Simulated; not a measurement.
# V_Al (−2) in a 54-atom cell of AlN (F-43m), part 2 of 2

How does the lattice of AlN (F-43m) respond to V_Al at charge −2, and which states lie at the filling edge? The model is a cell of 54 host atoms with 1 Al taken out.

Plane-wave PAW DFT, r2SCAN; relaxation and single points of a defect supercell at fixed charge in a uniform background.

So far: Starting point; Relaxing the atoms, r2SCAN.

## (3) Levels and charges at this geometry

Level of this step: plane-wave PAW DFT, r2SCAN; single point of a charged defect supercell on the structure relaxed with r2SCAN; PAW set soft_1.

Defect states can disperse in a cell of this size, so the energy is taken again at a 2×2×2 shifted mesh, on the relaxed structure. This run also reports how far each state near the gap is spread, and the spin density at the nuclei.

The sampling is now a 2×2×2 shifted mesh.

Input file qm2_M1.point/input.yaml:

```yaml
crystal:
  checkpoint: "../qm2_M1.relax.run"
  host: checkpoint
total_charge: -2
basis:
  ecutwfc: 500
  xc_grid: 2
hamiltonian:
  xc: r2scan
  pseudopotentials: { kind: paw, paw: { folder: soft_1 } }
kpoints:
  mp_grid: { grid: [2, 2, 2], shift: [0.5, 0.5, 0.5] }
magnetization:
  spin_polarized: true
  initial_magnetization: 1
  spin_locking: { lock_magnetization: hard }
scf:
  occupations: { method: fermi_dirac, width: 0.01 }
  max_iter: 60
output:
  forces: true
  eigenvalues: true
  charged_corrections:
    epsilon: 4.64
    static_epsilon: 8.51
    defect_position: [0.333333, 0.666667, 0.666667]
  eigenstates: { localisation: true }
  populations: true
  efg: {}
  band_densities: [{ bands: [v1, v1] }, { bands: [c1, c1] }]
  write_density: true
  write_potential: true
  volumetric_format: npy
  elf: true
checkpoint:
  read: "../qm2_M1.relax.run"
  write: "../qm2_M1.point.run"
  compress: false
  write_wavefunctions: false
  write_every: 100000
```

Started as:

```console
> dft run input.yaml --threads 8 --pin off --max-ram 15073MiB --backend cpu --events-out ev --progress --plain --runs-dir out
```

Numbers of over 12 decimals in the logs are rounded to 6 here.

Log:

```text
[...]
crystal.checkpoint: the structure is that of <dir>, a `relax` run, at its step 7: its result, under r2scan at a charge of -2 e; 53 atoms read, 0 with a starting moment; crystal.structure_sha256 for this input is
[...]
Crystal: 53 atoms, lattice volume = 513.928 Å³
Basis set: ecut = 500 eV, 13107 PW (Γ), exchange–correlation on 144×144×144 points (8 copies of the dense FFT grid, shifted against one another)
Bands: 161, of which v1, the nominal top of the filled ones, is band 108 counted from 1 (107 counted from 0)
Symmetry: 1 space group operations
[...]
k-points: 4 of 8 (time reversal used)
[...]
Stability of the state it starts from, as read at its close in the collinear treatment: not read, because the mixer in use, unlike msr1, does not test its closes by its own steps (another_mixer); its run was given moments
Starting moments: Σ|m| = 1 μB on 53 of 53 sites; this step starts from the density that it was given
[...]
SCF iter   1: F=—  HF=-24496.909319 eV  |F-HF|=—  |Δ(HF+E_count)|=         —  Δρ=4.83e-3 (↑1.85e-3 ↓4.83e-3)  dr2=2.44e-1  dr2_τ=4.17e-3  dr2_m=2.36e-2  M=1.000 μB ∫|m|=1.167 μB  β_m=1.20  ethr=1.11e-4  ⟨swp⟩=10.9  Hψ=8790  notcnv=0  defer=2
[...]
spin=Collinear: Kerker preconditioning applied to the charge; magnetization (m = ρ↑ − ρ↓) channel mixes plain (no charge-response kernel on spin).
SCF iter   2: F=—  HF=-24496.936810 eV  |F-HF|=—  |Δ(HF+E_count)|=   2.75e-2  Δρ=8.06e-3 (↑1.87e-3 ↓8.06e-3)  dr2=8.67e-1  dr2_τ=5.64e-3  dr2_m=5.30e-2  M=1.000 μB ∫|m|=1.173 μB  β_m=1.20  ethr=1.11e-4  ⟨swp⟩=2.4  Hψ=2220  notcnv=0  defer=350
[...]
SCF iter  18: F=-24496.889209 eV  HF=-24496.889209 eV  |F-HF|=2.01e-9  |Δ(HF+E_count)|=   1.34e-9  Δρ=6.67e-7 (↑2.95e-7 ↓6.67e-7)  dr2=4.36e-9  dr2_τ=7.28e-11  dr2_m=4.88e-10  M=1.000 μB ∫|m|=1.147 μB  ethr=1.87e-11  ⟨swp⟩=7.0  Hψ=5456  notcnv=0
SCF 1 converged in 18 iterations: F = -24496.889209 eV  dr2 = 4.36e-9
[...]
at 1 of the mixer's solves, the last at iteration 2, it left a direction of its history that read negative out of its fit and stepped the other way along it
this state was not tested for a lower state beside it, because the mixer in use, unlike msr1, does not test its closes by its own steps (another_mixer; see scf.mixing.algorithm and scf.lower_state_search)
SCF converged after 18 iterations
Magnetization: 1.0000 μB (108.0000 up, 107.0000 down)
Absolute magnetization: 1.1490 μB (∫|ρ↑−ρ↓|, with the PAW one-centre terms)
[...]
Per-site moments (μB) at R_I (Å): [(-4.301573598401769e-6, 0.754271), (-0.000343818, 0.758484), (-2.3260060698884625e-7, 0.754300), [... 50 left out ...]
Free energy (F): -24496.889209 eV
[...]
Internal energy: -24496.885684 eV  (E = F + TS)
E sigma→0 (E₀):  -24496.887446 eV
Entropy (-TS):   -0.003525 eV (-0.067 meV/atom)
Fermi energy:    9.060876 (↑ 10.265711, ↓ 9.060876) eV
[...]
--- Forces (eV/Å), atoms counted from 1 ---
  atom   1  Al     0.09005823     0.03344392     0.06021654
  atom   2  N     -0.06581378    -0.04933252    -0.07686863
  [... 2 atoms left out ...]
  atom   5  Al     0.15740163    -0.10629300     0.00392021
  [... 7 atoms left out ...]
  atom  13  Al     0.00927147     0.19945787     0.00019825
  [... 4 atoms left out ...]
  atom  18  N     -0.11900446     0.01012275     0.13362138
  [... 2 atoms left out ...]
  atom  21  Al     0.01726666    -0.10490818     0.15489571
  [... 1 atom left out ...]
  atom  23  Al     0.17447754    -0.11757625     0.17023927
  [... 6 atoms left out ...]
  atom  30  N      0.04057725    -0.06446831     0.04218644
  atom  31  Al     0.08986006     0.16656766    -0.16257845
  [... 2 atoms left out ...]
  atom  34  N      0.12931341     0.00839930    -0.11618024
  atom  35  N     -0.11860063    -0.14710662    -0.11597012
  [... 16 atoms left out ...]
  atom  52  Al    -0.16166823     0.16977398     0.09065945
  [... 1 atom left out ...]
  max |Σ_I F_I| component: 1.02e-2 eV/Å
--- PAW observables at the nuclei: V_zz in 10²¹ V/m², potentials from the cell's mean, atoms counted from 1 ---
  [... 8 lines on atoms farther from the defect left out ...]
  atom   5  Al V_zz =    -2.496204   η = 0.2535   by run symmetry: allowed
            electrostatic potential = -1232.558993 V   contact ρ = 10108.820834 e/Å³   contact ρ_s (e/Å³): all electrons -0.039380, valence -0.040598
  [... 14 lines on atoms farther from the defect left out ...]
  atom  13  Al V_zz =    -2.333003   η = 0.1330   by run symmetry: allowed
[...]
atom  18  N  V_zz =    +0.939681   η = 0.2109   by run symmetry: allowed
[...]
atom  21  Al V_zz =    -2.499111   η = 0.2422   by run symmetry: allowed
[...]
atom  23  Al V_zz =    -2.785722   η = 0.1681   by run symmetry: allowed
[...]
atom  30  N  V_zz =    +5.925495   η = 0.0154   by run symmetry: allowed
[...]
atom  31  Al V_zz =    -2.665923   η = 0.0741   by run symmetry: allowed
[...]
atom  34  N  V_zz =    +0.925361   η = 0.2269   by run symmetry: allowed
[...]
atom  35  N  V_zz =    -0.789790   η = 0.4374   by run symmetry: allowed
[...]
atom  52  Al V_zz =    -2.668383   η = 0.0730   by run symmetry: allowed
[...]
--- Charged-cell corrections in eV (Makov–Payne, q = -2.000 e, ε = 4.640 of the electrons, 8.510 with the ions) ---
[...]
E_corr1          = +2.238048  (monopole, q²α_M/2εL)
  F Makov-Payne    = n/a  (the rows are of the electrons' constant alone; dft place-levels tells what screens the charge)
[...]
--- Band table (eV; the first three rows and the last of 8) ---
[...]
[... further k-points left out ...]
--- Löwdin populations: 53 sites ---
  site symbol       q [e]    m [muB]
     0     Al      1.8713    -0.0000
     1      N      6.0958    -0.0005
  [... 2 atoms left out ...]
     4     Al      1.8851    -0.0060
  [... 7 atoms left out ...]
    12     Al      1.8806    -0.0053
  [... 4 atoms left out ...]
    17      N      6.0578     0.1602
  [... 2 atoms left out ...]
    20     Al      1.8852    -0.0060
  [... 1 atom left out ...]
    22     Al      1.8857    -0.0024
  [... 6 atoms left out ...]
    29      N      5.8912     0.5574
    30     Al      1.8825    -0.0026
  [... 2 atoms left out ...]
    33      N      6.0585     0.1578
    34      N      6.0908     0.0759
  [... 16 atoms left out ...]
    51     Al      1.8826    -0.0026
  [... 1 atom left out ...]
  spilling = 0.008648 (of n_electrons = 215.000000)
--- Band densities, each state counted as filled ---
  window                                       electrons  max residual (eV)  cut levels
  bands: [v1, v1]                    1.000000 + 1.000000             2.8e-4           0
  bands: [c1, c1]                    1.000000 + 1.000000             8.6e-5           0
```

Wall time 2.5 min (8 threads of Arm Neoverse N1, shared host); peak memory 4.1 GiB.

Under r2SCAN at a 2×2×2 shifted mesh the largest force component on this structure is 0.34 eV/Å, so it isn't at rest in these settings.

States next to the filling edge at the first k-point, on the run's own zero (eigenstates.tsv). The participation number counts the atoms that a state is spread over, of 53; bands count from 0.

```csv
spin,band,energy (eV),occupation,participation,largest share on,share
down,101,7.151,1.00,14.9,N4,0.13
down,102,7.166,1.00,12.4,N34,0.18
down,103,7.257,1.00,8.6,N35,0.29
down,104,7.264,1.00,9.3,N35,0.27
down,105,8.777,1.00,3.2,N35,0.54
down,106,9.061,0.51,3.8,N18,0.36
down,107,9.307,0.00,3.1,N30,0.55
down,108,12.616,0.00,46.7,Al36,0.03
down,109,12.684,0.00,47.4,Al42,0.03
down,110,12.707,0.00,47.7,Al3,0.03
down,111,13.469,0.00,48.0,Al3,0.03
up,102,7.106,1.00,15.0,N34,0.16
up,103,7.210,1.00,8.9,N35,0.29
up,104,7.235,1.00,9.4,N35,0.27
up,105,8.009,1.00,6.2,N30,0.33
up,106,8.547,1.00,3.5,N35,0.50
up,107,8.640,1.00,3.8,N34,0.36
up,108,12.610,0.00,46.8,Al36,0.03
up,109,12.682,0.00,47.3,Al42,0.03
up,110,12.700,0.00,47.7,Al3,0.03
up,111,13.458,0.00,48.7,Al3,0.03
up,112,13.524,0.00,47.3,Al27,0.03
```

Löwdin populations of the atoms near the centre, and their excess over far atoms of the same element, which can also hold differences between inequivalent host sites (the log counts sites from 0):

```csv
atom,distance from the centre (Å),electrons,excess
N35,1.91,6.091,-0.005
N18,1.92,6.058,-0.038
N34,1.93,6.059,-0.037
N30,1.99,5.891,-0.204
Al23,2.93,1.886,0.015
Al5,2.94,1.885,0.014
Al21,2.94,1.885,0.014
Al31,2.94,1.882,0.011
```

The largest moments in the atoms' spheres: N30 0.37, N18 0.11, N34 0.10, N35 0.05, N41 0.04, N20 0.04 μB.

Isotropic hyperfine couplings from the contact spin densities (Fermi contact term with core polarisation, no dipolar part), the largest:

```csv
atom,isotope,distance from the centre (Å),contact spin density (e/Å³),A (MHz)
N30,14N,1.99,0.671,32.1
Al46,27Al,2.98,-0.132,-22.8
Al25,27Al,2.98,-0.132,-22.8
Al29,27Al,3.00,-0.118,-20.4
N18,14N,1.92,0.205,9.8
N34,14N,1.93,0.202,9.7
Al5,27Al,2.94,-0.0394,-6.8
Al21,27Al,2.94,-0.0387,-6.7
Al13,27Al,2.96,-0.0371,-6.4
Al50,27Al,2.97,-0.0365,-6.3
```

Spin density in the ac plane at fractional y = 0.667, through the centre, with atoms of Al within 0.45 Å of it.

Ten even steps from '0' (-0.001 e/Å³) to '9' (0.051 e/Å³), each cell a mean:
```
0000000000000000000000000
0000000000000000000000000
0000000000000000000000000
0012100001100000000000000
0047410002320000000000000
0039720001441000000000000
0015620000132000000000000
0001210000001000000000000
0000000000000000000000000
0000000000000000000000000
0000000001210000000000000
0000000013641000000000000
0000000003894100000000000
0000000000353000000000000
0000000000000000000000000
0000000000000000000000000
0000000000000000000000000
0000000000000000000000000
0000000000000000000000000
0000000000000000000000000
0000000000000000000000000
0000000000000000000000000
0000000000000000000000000
0000000000000000000000000
```
Columns run along a (9.0 Å), rows up along c (9.0 Å). Atoms in or near the plane, at fractional coordinates: Al at (0.00, 0.99), Al at (0.00, 0.33), Al at (0.00, 0.67), Al at (0.33, 0.99), Al at (0.33, 0.34), Al at (0.67, 0.00), Al at (0.66, 0.34), Al at (0.66, 0.67).

Electrostatic potential energy in the ac plane at fractional y = 0.667, through the centre, with atoms of Al within 0.45 Å of it. With pseudopotentials it is smooth inside the atoms' cores, unlike the true potential.

Ten even steps from '0' (-6 eV) to '9' (17 eV), each cell a mean:
```
9603651289126630683056514
2203665113015663010046641
3124677632136666421356665
6446788876446666654466666
5303788887314544553036544
2312789998612410133004200
4145789999875404512434115
9415889999987515971366318
8603789999998730682156512
1103678999998763010156641
3224677899998876422356665
6445666788778766654466666
5402554456436643453035434
1310330013302410023004200
3133430451333404522434115
9315640697146515971366218
8503662168126640682056513
1103665201025663010056641
3124666642246666422356665
6435666665456666664466666
5401554455114543453036544
2410341014202410023004300
2134430331344403412444114
9315640695046514981266218
```
Columns run along a (9.0 Å; values clipped at the 3rd and 97th percentile), rows up along c (9.0 Å). Atoms in or near the plane, at fractional coordinates: Al at (0.00, 0.99), Al at (0.00, 0.33), Al at (0.00, 0.67), Al at (0.33, 0.99), Al at (0.33, 0.34), Al at (0.67, 0.00), Al at (0.66, 0.34), Al at (0.66, 0.67).

Valence density in the ac plane at fractional y = 0.667, through the centre, with atoms of Al within 0.45 Å of it. It is the smooth field of the valence electrons, not physical close to the nuclei.

Values in e/Å³, 13 rows by 16 columns, each cell a mean:
```
0.1 0.1 0.2 0.2 0.1 0.1 0.1 0.2 0.2 0.2 0.1 0.1 0.2 0.2 0.2 0.1
0.5 0.6 0.3 0.1 0.1 0.3 0.6 0.5 0.2 0.1 0.2 0.5 0.5 0.2 0.1 0.2
0.7 1.2 0.8 0.2 0.1 0.2 0.8 1.2 0.6 0.2 0.2 0.8 1.3 0.7 0.3 0.2
0.3 0.7 0.7 0.3 0.1 0.1 0.3 0.7 0.7 0.3 0.1 0.4 0.9 0.8 0.4 0.1
0.1 0.2 0.2 0.1 0.1 0.0 0.0 0.1 0.2 0.2 0.1 0.1 0.2 0.3 0.2 0.1
0.3 0.4 0.2 0.1 0.1 0.1 0.1 0.1 0.1 0.1 0.2 0.4 0.3 0.1 0.1 0.2
0.6 1.1 0.7 0.2 0.1 0.3 0.7 0.7 0.3 0.1 0.2 0.7 1.0 0.5 0.2 0.2
0.4 1.0 1.1 0.6 0.2 0.2 0.8 1.2 0.8 0.3 0.1 0.5 1.1 1.0 0.4 0.1
0.1 0.3 0.4 0.4 0.2 0.1 0.2 0.5 0.5 0.3 0.1 0.1 0.3 0.4 0.3 0.1
0.2 0.2 0.2 0.1 0.1 0.2 0.2 0.2 0.2 0.1 0.2 0.2 0.2 0.1 0.1 0.2
0.5 0.8 0.5 0.2 0.1 0.4 0.8 0.6 0.2 0.1 0.3 0.7 0.8 0.3 0.1 0.2
0.5 1.2 1.1 0.5 0.2 0.3 0.9 1.3 0.7 0.2 0.2 0.7 1.3 0.9 0.3 0.2
0.1 0.4 0.6 0.5 0.2 0.1 0.3 0.6 0.6 0.3 0.1 0.2 0.5 0.6 0.4 0.1
```
Columns run along a (9.0 Å), rows up along c (9.0 Å). Atoms in or near the plane, at fractional coordinates: Al at (0.00, 0.99), Al at (0.00, 0.33), Al at (0.00, 0.67), Al at (0.33, 0.99), Al at (0.33, 0.34), Al at (0.67, 0.00), Al at (0.66, 0.34), Al at (0.66, 0.67).

From the caveats of place-levels on the r2SCAN run of this state at a 2×2×2 shifted mesh, each cut to its opening words:

- charge −2 (1 μB): it parts from the run at its places by a charge that spreads by about 1.3 Å along one vector (1.3 Å or more is wide), by its potential at epsilon 4.64, taken [...]
- charge −2 (1 μB): its alignment with the host at atomic sites is doubtful: the mean over the far sites moves by +0.2451 eV from their farther parts to their nearer, more than [...]
- charge −2 (1 μB): the host's ions (past the first shell or, of a walk that freed a part, those that it held) aren't shown at rest: they stand up to 0.069 Å off their sites, 0.80 [...]
- charge −2 (1 μB): flagged: stability check not made

## (4) Outcome

```yaml
charge: −2
total_moment: 1.00 μB, locked in the input
energy_gained_in_the_first_finished_relaxation_of_this_state_as_set_up: 2.08 eV, from the randomly displaced start
largest_displacement_from_the_ideal_sites: 0.15 Å
atoms_nearest_to_the_centre: N 1.91, N 1.92, N 1.93, N 1.99, Al 2.93, Al 2.94, Al 2.94, Al 2.94, Al 2.94, Al 2.96, Al 2.96, Al 2.97, Al 2.97, Al 2.98 Å
correction_by_place_levels_image_charge_and_alignment_r2scan: 1.92 eV
states_at_the_filling_edge: filled in part
largest_moment_in_an_atom_s_sphere: 0.37 μB on N30
```

At charge −2 the cell relaxes by 2.08 eV from its start (a figure that depends in part on that start) in its first finished relaxation; after the last one (r2SCAN) atoms stand up to 0.15 Å from the ideal sites. place-levels (r2SCAN) holds charge −2 at 1 μB (lowest) and 3 μB (3.16 eV over the lowest), and puts (−1/−2) at 2.52 eV and (−2/−3) at 3.17 eV above the valence top, with a gap of 3.99 eV. The energy fell by 2.078 eV from the randomly displaced start; against the sites as typed, N30 ends farthest off, by 0.15 Å, once the mean shift is taken out. Against a neutral run at the same places, place-levels reads the difference in charge as wide (1.29 Å where it is widest against the cell, wide from 1.27 Å); the carrier so read can be that of either run. Under r2SCAN at a 2×2×2 shifted mesh, some levels at the filling edge are filled in part, under a smearing of 0.01 eV. Keep in mind: the images are only 9.0 Å apart; r2SCAN makes the gap too small and tends to spread out bound carriers; force components of up to 0.34 eV/Å remain in a run at the final settings.

[Logs are printed without paths, hosts, clocks, repeated set-up lines and the standing remarks that a program may print on its own settings, such as how far it seeks lower states.]

[Hosts, paths, dates, database ids (printed as entryN), source tags and the programs' standing remarks are cut or masked in the printed files.]

[A defect's name tells the site on which it was built; relaxed atoms can leave that site.]

[For some hosts the program warned that the k-mesh of the response run may be too coarse for force constants and the static dielectric constant; such warnings are not shown here.]
